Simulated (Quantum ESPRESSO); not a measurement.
# CdS (Hawleyite): phonons by level of theory

Aim: how far do the phonons of CdS (Hawleyite) hang on the functional and the potentials?

Main program and level: Quantum ESPRESSO 7.5; DFT LDA, scalar-relativistic, plane waves, PseudoDojo norm-conserving pseudopotentials.

## Step 1: The starting structure

It takes space group F-43m (No. 216, cubic). Conventional cell: a = 5.833 Å, b = 5.833 Å, c = 5.833 Å, α = 90.00°, β = 90.00°, γ = 90.00°. Nearest to Cd lie 4 S at 2.53 Å. S has 4 Cd at 2.53 Å nearest. Farther neighbours and most contacts between anions are not listed.

## Step 2: A probe with smearing

Before anything dear is run, a loose run with smearing shows whether this is a metal and how far the cell is from rest.

File probe.in:

```
 &control
    calculation='scf',
    prefix='x',
    outdir='./tmp',
    pseudo_dir='./pseudo',
    tprnfor=.true.,
    tstress=.true.,
    verbosity='high',
 /
 &system
    ibrav=0,
    nat=2,
    ntyp=2,
    ecutwfc=102.0,
    occupations='smearing',
    smearing='gaussian',
    degauss=0.01,
 /
 &electrons
    conv_thr=1.0d-07,
    mixing_beta=0.7,
    electron_maxstep=100,
 /
ATOMIC_SPECIES
 Cd    112.4140  Cd.upf
 S      32.0600  S.upf
CELL_PARAMETERS angstrom
    -2.916500000    0.000000000    2.916500000
     0.000000000    2.916500000    2.916500000
    -2.916500000    2.916500000    0.000000000
ATOMIC_POSITIONS crystal
 Cd     0.000000000   0.000000000   0.000000000
 S      0.250000000   0.250000000   0.250000000
K_POINTS automatic
 6 6 6 0 0 0
```

The run is started by

```console
$ OMP_NUM_THREADS=1 mpirun -n 4 pw.x -nk 4 -in probe.in > probe.out
```

What it wrote:

```text
[banners, grids, parts of the stress and lines that vanish by symmetry left out]
Program PWSCF v.7.5
     Message from routine setup:
     using ibrav=0 with symmetry is DISCOURAGED, use correct ibrav instead
[...]
kinetic-energy cutoff     =     102.0000  Ry
     charge density cutoff     =     408.0000  Ry
     scf convergence threshold =      1.0E-07
[...]
Exchange-correlation= SLA  PW   NOGX NOGC
                           (   1   4   0   0   0   0   0)
[...]
24 Sym. Ops. (no inversion) found
[...]
(     0          1          0      )
                  (     0          0          1      )
[...]
(  0.0000000  1.0000000  0.0000000 )
                  ( -0.0000000 -0.0000000  1.0000000 )
[...]
(     1          0         -1      )
                  (     0          0         -1      )
[...]
(  0.0000000  1.0000000  0.0000000 )
[...]
(    -1          0          1      )
                  (    -1          0          0      )
[...]
( -0.0000000 -0.0000000  1.0000000 )
                  (  0.0000000 -1.0000000 -0.0000000 )
[...]
number of k points=    16  Gaussian smearing, width (Ry)=  0.0100
[...]
End of self-consistent calculation
[...]
the Fermi energy is     7.1471 ev
!    total energy              =    -372.77644532 Ry
[...]
convergence has been achieved in   7 iterations
[...]
atom    1 type  1   force =    -0.00000000   -0.00000000   -0.00000000
     atom    2 type  2   force =    -0.00000000    0.00000000    0.00000000
[...]
Total force =     0.000000     Total SCF correction =     0.000000
[...]
total   stress  (Ry/bohr**3)                   (kbar)     P=      -24.23
[...]
XML data file, charge density, pseudopotentials, collected wavefunctions

   JOB DONE.
```

Elapsed: 11 s, on 4 MPI ranks of Arm Neoverse V1, shared host; 42 s of CPU time.

Numbers from this step:

```
volume per atom   : 24.81 Å³
pressure          : -2.423 GPa
gap on the k-mesh : 0.8604 eV
```

A gap of 0.86 eV opens on this mesh, so the crystal is taken as an insulator; the start stands at -2.4 GPa.

## Step 3: Relaxing the cell and atoms

The relaxation runs at a cutoff a fifth above that of the response, since stress converges more slowly with the basis than frequencies do. Forces and stress are brought to rest with tight thresholds.

File relax.in:

```
 &control
    calculation='vc-relax',
    prefix='x',
    outdir='./tmp',
    pseudo_dir='./pseudo',
    tprnfor=.true.,
    tstress=.true.,
    forc_conv_thr=2.0d-05,
    etot_conv_thr=1.0d-07,
    nstep=40,
 /
 &system
    ibrav=0,
    nat=2,
    ntyp=2,
    ecutwfc=122,
    occupations='fixed',
    nbnd=15,
 /
 &electrons
    conv_thr=1.0d-11,
    mixing_beta=0.7,
    electron_maxstep=100,
 /
 &ions
 /
 &cell
    press_conv_thr=0.2,
 /
ATOMIC_SPECIES
 Cd    112.4140  Cd.upf
 S      32.0600  S.upf
CELL_PARAMETERS angstrom
    -2.916500000    0.000000000    2.916500000
     0.000000000    2.916500000    2.916500000
    -2.916500000    2.916500000    0.000000000
ATOMIC_POSITIONS crystal
 Cd     0.000000000   0.000000000   0.000000000
 S      0.250000000   0.250000000   0.250000000
K_POINTS automatic
 8 8 8 0 0 0
```

The run is started by

```console
$ OMP_NUM_THREADS=1 mpirun -n 4 pw.x -nk 4 -in relax.in > relax.out
```

What it wrote:

```text
[banners, grids, parts of the stress and lines that vanish by symmetry left out]
[banner, memory and clock lines left out]
Program PWSCF v.7.5

[...]
kinetic-energy cutoff     =     122.0000  Ry
     charge density cutoff     =     488.0000  Ry
     scf convergence threshold =      1.0E-11
[...]
energy convergence thresh.=      1.0E-07
     force convergence thresh. =      2.0E-05
     press convergence thresh. =      2.0E-01
     Exchange-correlation= SLA  PW   NOGX NOGC
                           (   1   4   0   0   0   0   0)
[...]
24 Sym. Ops. (no inversion) found
[...]
number of k points=    29
[...]
End of self-consistent calculation
[...]
highest occupied, lowest unoccupied level (ev):     6.7030    7.5651
!    total energy              =    -372.77671893 Ry
[...]
convergence has been achieved in  10 iterations
[...]
atom    1 type  1   force =    -0.00000000    0.00000000    0.00000000
     atom    2 type  2   force =    -0.00000000   -0.00000000    0.00000000
     Total force =     0.000000     Total SCF correction =     0.000000
[...]
total   stress  (Ry/bohr**3)                   (kbar)     P=      -23.63
[...]
number of bfgs steps    =   0
[...]
CELL_PARAMETERS (angstrom)
[...]
ATOMIC_POSITIONS (crystal)
Cd               0.0000000000        0.0000000000        0.0000000000
S                0.2500000000        0.2500000000        0.2500000000
[...]
New effective cutoffs (rho, wfc):  490.99  122.97
[...]
End of self-consistent calculation
[...]
highest occupied, lowest unoccupied level (ev):     6.8766    7.7643
!    total energy              =    -372.77726920 Ry
[...]
convergence has been achieved in   7 iterations
[...]
atom    1 type  1   force =    -0.00000000   -0.00000000   -0.00000000
     atom    2 type  2   force =     0.00000000    0.00000000   -0.00000000
     Total force =     0.000000     Total SCF correction =     0.000000
[...]
total   stress  (Ry/bohr**3)                   (kbar)     P=      -16.57
[...]
number of bfgs steps    =   1
[...]
CELL_PARAMETERS (angstrom)
[...]
ATOMIC_POSITIONS (crystal)
Cd              -0.0000000000       -0.0000000000        0.0000000000
S                0.2500000000        0.2500000000        0.2500000000
[...]
New effective cutoffs (rho, wfc):  496.99  124.47
[...]
End of self-consistent calculation
[...]
highest occupied, lowest unoccupied level (ev):     7.1433    8.0693
!    total energy              =    -372.77771330 Ry
[...]
convergence has been achieved in   8 iterations
[...]
atom    1 type  1   force =     0.00000000    0.00000000    0.00000000
     atom    2 type  2   force =    -0.00000000   -0.00000000   -0.00000000
     Total force =     0.000000     Total SCF correction =     0.000000
[...]
total   stress  (Ry/bohr**3)                   (kbar)     P=       -5.13
[...]
number of bfgs steps    =   2
[...]
CELL_PARAMETERS (angstrom)
[...]
ATOMIC_POSITIONS (crystal)
[...]
New effective cutoffs (rho, wfc):  499.66  125.14
[...]
End of self-consistent calculation
[...]
highest occupied, lowest unoccupied level (ev):     7.2632    8.2059
!    total energy              =    -372.77775681 Ry
[...]
convergence has been achieved in   8 iterations
[...]
atom    1 type  1   force =    -0.00000000   -0.00000000    0.00000000
     atom    2 type  2   force =     0.00000000    0.00000000   -0.00000000
     Total force =     0.000000     Total SCF correction =     0.000000
[...]
total   stress  (Ry/bohr**3)                   (kbar)     P=        0.25
[...]
number of bfgs steps    =   3
[...]
CELL_PARAMETERS (angstrom)
[...]
ATOMIC_POSITIONS (crystal)
[...]
New effective cutoffs (rho, wfc):  499.54  125.11
[...]
End of self-consistent calculation
[...]
highest occupied, lowest unoccupied level (ev):     7.2576    8.1995
!    total energy              =    -372.77775691 Ry
[...]
convergence has been achieved in   6 iterations
[...]
atom    1 type  1   force =     0.00000000   -0.00000000    0.00000000
     atom    2 type  2   force =    -0.00000000   -0.00000000    0.00000000
     Total force =     0.000000     Total SCF correction =     0.000000
[...]
total   stress  (Ry/bohr**3)                   (kbar)     P=       -0.00
[...]
number of bfgs steps    =   4
[...]
small trust_radius: resetting bfgs history
[...]
CELL_PARAMETERS (angstrom)
[...]
ATOMIC_POSITIONS (crystal)
[...]
New effective cutoffs (rho, wfc):  499.54  125.11
[...]
End of self-consistent calculation
[...]
highest occupied, lowest unoccupied level (ev):     7.2576    8.1995
!    total energy              =    -372.77775691 Ry
[...]
convergence has been achieved in   1 iterations
[...]
atom    1 type  1   force =    -0.00000000   -0.00000000    0.00000000
     atom    2 type  2   force =    -0.00000000    0.00000000   -0.00000000
     Total force =     0.000000     Total SCF correction =     0.000000
[...]
total   stress  (Ry/bohr**3)                   (kbar)     P=       -0.00
[...]
bfgs converged in   6 scf cycles and   5 bfgs steps
[...]
End of BFGS Geometry Optimization
     Final enthalpy           =    -372.7777569089 Ry
     File ./tmp/x.bfgs deleted, as requested
[...]
CELL_PARAMETERS (angstrom)
[...]
ATOMIC_POSITIONS (crystal)
Cd              -0.0000000000       -0.0000000000        0.0000000000
S                0.2500000000        0.2500000000        0.2500000000
[...]
Final scf calculation at the relaxed structure.
[...]
kinetic-energy cutoff     =     122.0000  Ry
     charge density cutoff     =     488.0000  Ry
     scf convergence threshold =      1.0E-13
[...]
press convergence thresh. =      2.0E-01
     Exchange-correlation= SLA  PW   NOGX NOGC
                           (   1   4   0   0   0   0   0)
[...]
24 Sym. Ops. (no inversion) found
[...]
number of k points=    29
[...]
End of self-consistent calculation
[...]
highest occupied, lowest unoccupied level (ev):     7.2576    8.1995
!    total energy              =    -372.77775245 Ry
[...]
convergence has been achieved in  11 iterations
[...]
atom    1 type  1   force =    -0.00000000   -0.00000000    0.00000000
     atom    2 type  2   force =     0.00000000    0.00000000   -0.00000000
     Total force =     0.000000     Total SCF correction =     0.000000
[...]
total   stress  (Ry/bohr**3)                   (kbar)     P=       -0.01
[...]
XML data file, charge density, pseudopotentials, collected wavefunctions
```

It took 1.9 min on 4 MPI ranks.

Step by step:

| step | energy less that of the first step (eV) | largest force (eV/Å) | pressure (GPa) | volume (Å³) |
| --- | --- | --- | --- | --- |
| 1 | 0.0000 | 0.0000 | -2.36 | 49.62 |
| 2 | -0.0075 | 0.0000 | -1.66 | 49.02 |
| 3 | -0.0135 | 0.0000 | -0.51 | 48.14 |
| 4 | -0.0141 | 0.0000 | 0.03 | 47.75 |
| 5 | -0.0141 | 0.0000 | 0.00 | 47.77 |
| 6 | -0.0141 | 0.0000 | 0.00 | 47.77 |
| 7 | -0.0141 | 0.0000 | 0.00 | 47.77 |

| conventional cell, symmetrised | before | after | change |
| --- | --- | --- | --- |
| a (Å) | 5.833 | 5.760 | -1.3 % |
| b (Å) | 5.833 | 5.760 | -1.3 % |
| c (Å) | 5.833 | 5.760 | -1.3 % |
| volume (Å³/atom) | 24.81 | 23.88 | -3.7 % |

The relaxed structure:

```cif
data_structure
_symmetry_space_group_name_H-M 'P 1'
_symmetry_Int_Tables_number 1
_cell_length_a 4.0727
_cell_length_b 4.0727
_cell_length_c 4.0727
_cell_angle_alpha 60.000
_cell_angle_beta 60.000
_cell_angle_gamma 60.000
_cell_volume 47.77
loop_
_atom_site_label
_atom_site_type_symbol
_atom_site_fract_x
_atom_site_fract_y
_atom_site_fract_z
_atom_site_occupancy
Cd1 Cd 0.00000 0.00000 0.00000 1
S2 S 0.25000 0.25000 0.25000 1
```

The last row of the table of steps is pw.x's closing run on a basis chosen anew for the final cell, so its energy can jump.

Numbers from this step:

* volume per atom: 23.88 Å³
* pressure: -0.001 GPa
* gap on the k-mesh: 0.9419 eV

The volume changes by -3.7 % from the cell with which this run began.

## Step 4: Ground state

Perturbation theory inherits every error of the wavefunctions, so the threshold is set near the limit of the arithmetic. With a gap, occupations are fixed, which also allows the response to an electric field.

File scf.in:

```
 &control
    calculation='scf',
    prefix='x',
    outdir='./tmp',
    pseudo_dir='./pseudo',
    tprnfor=.true.,
    tstress=.true.,
 /
 &system
    ibrav=0,
    nat=2,
    ntyp=2,
    ecutwfc=102.0,
    occupations='fixed',
    nbnd=15,
 /
 &electrons
    conv_thr=1.0d-12,
    mixing_beta=0.7,
    electron_maxstep=100,
 /
ATOMIC_SPECIES
 Cd    112.4140  Cd.upf
 S      32.0600  S.upf
CELL_PARAMETERS angstrom
    -2.879839326    0.000000000    2.879839326
     0.000000000    2.879839326    2.879839326
    -2.879839326    2.879839326    0.000000000
ATOMIC_POSITIONS crystal
 Cd     0.000000000   0.000000000   0.000000000
 S      0.250000000   0.250000000   0.250000000
K_POINTS automatic
 8 8 8 0 0 0
```

The run is started by

```console
$ OMP_NUM_THREADS=1 mpirun -n 4 pw.x -nk 4 -in scf.in > scf.out
```

What it wrote:

```text
[banners, grids, parts of the stress and lines that vanish by symmetry left out]
[banner, memory and clock lines left out]
Program PWSCF v.7.5

[...]
kinetic-energy cutoff     =     102.0000  Ry
     charge density cutoff     =     408.0000  Ry
     scf convergence threshold =      1.0E-12
[...]
Exchange-correlation= SLA  PW   NOGX NOGC
                           (   1   4   0   0   0   0   0)
[...]
24 Sym. Ops. (no inversion) found
[...]
number of k points=    29
[...]
End of self-consistent calculation
[...]
highest occupied, lowest unoccupied level (ev):     7.2576    8.1995
!    total energy              =    -372.77768875 Ry
[...]
convergence has been achieved in  11 iterations
[...]
atom    1 type  1   force =    -0.00000000   -0.00000000   -0.00000000
     atom    2 type  2   force =    -0.00000000   -0.00000000    0.00000000
     Total force =     0.000000     Total SCF correction =     0.000000
[...]
total   stress  (Ry/bohr**3)                   (kbar)     P=       -0.46
[...]
XML data file, charge density, pseudopotentials, collected wavefunctions
```

Wall time 17 s (4 MPI ranks); 69 s of CPU time.

Numbers from this step:

```yaml
pressure: -0.04600 GPa
```

The cell stands at -0.046 GPa, close enough for phonons.

[end of part 1 of 7]

[Host names and launcher messages were left out of these logs when they were recorded.]

[Logs are printed without paths, hosts, clocks, repeated set-up lines and the standing remarks that a program may print on its own settings, such as how far it seeks lower states.]

[Hosts, paths, dates, database ids (printed as entryN), source tags and the programs' standing remarks are cut or masked in the printed files.]
